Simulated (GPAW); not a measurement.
# A resonance of the Se K edge of CuSe (P4/nmm) against bond length

The cell was scaled uniformly, with the atoms at fixed fractional places, and the Se K spectrum of atom 1 (4 Cu at 2.41 Å (4-fold, site symmetry 4mm) at V × 1) was computed each time (GPAW, LDA, excited-electron core hole (neutral cell), 16-atom cell with 7.5 Å between holes, 3×3×3 k points, dipole transitions, Gaussian full width 2.33 eV up to 4 eV, rising linearly to 3.5 eV at 25 eV). One of the maxima over 12 eV that can be followed through the series is drawn at random; its energy counts from each run's own zero, the lowest empty level, and is refined by a parabola through three grid points.

| volume | nearest distance R (Å) | maximum (eV) |
| --- | --- | --- |
| V × 0.91 | 2.340 | ? |
| V × 0.97 | 2.390 | 19.83 |
| V × 1 | 2.415 | 19.47 |
| V × 1.06 | 2.462 | 18.80 |

**Question.** A scattering resonance should follow E = a + b/R². Fit this to the given rows and predict the maximum at V × 0.91.

With x = 1/R²: 0.17507, 0.17146 and 0.16498 Å⁻², mean 0.17050; the mean of E is 19.367 eV. Σ(x − x̄)(E − Ē) = 0.005345 and Σ(x − x̄)² = 5.228e-05, so b = 102.2 eV Å² and a = 19.367 − 102.2 × 0.17050 = 1.93 eV. The line passes the given rows within 0.01 eV. At R = 2.340 Å, x = 0.18263 and E = 20.61 eV. The run gives 20.61 eV: the extrapolation misses by -0.00 eV, against a total move of 1.81 eV over the series. The offset a shouldn't be read as the rule's energy origin: the zero itself moves with volume. Over so small a range of R any smooth trend fits this form. The script folds with a Gaussian, whereas the core hole's own line is a Lorentzian, so the onset is too steep and the first peak too high. The unit cell's mesh shows no gap over 0.35 eV. That is right for a metallic compound; for a small-gap or correlated insulator it would be the fault of the functional or of the assumed magnetic order, and the hole would be screened too well.

Wall times in the study that this comes from, which may hold more runs than are used here (GPAW, LDA, CuSe, cutoff 430 eV), all on 4 MPI ranks of Arm Neoverse V2, shared host:

| run | atoms | k-mesh | spectrum's k-mesh | empty bands | core hole | wall time |
| --- | --- | --- | --- | --- | --- | --- |
| SCF | 4 | 7×7×5 | – | – | – | 9.2 s |
| core-level spectrum | 16 | 3×3×3 | 3×3×3 | 187 | XCH | 2.9 min |
| core-level spectrum | 16 | 3×3×3 | 3×3×3 | 170 | XCH | 2.3 min |
| core-level spectrum | 16 | 3×3×3 | 3×3×3 | 181 | XCH | 3.6 min |
| core-level spectrum | 16 | 3×3×3 | 3×3×3 | 198 | XCH | 4.3 min |

[Hosts, paths, dates, database ids (printed as entryN), source tags and the programs' standing remarks are cut or masked in the printed files.]

[Lists of maxima count a maximum above −3 eV only where it reaches 4 % of the highest in the window and stands out from its surroundings by 2 % of it (1.5 % where it reaches 55 %); shoulders and weaker maxima are passed over, and of the rest the first, up to two pre-edge ones and the few strongest are named.]
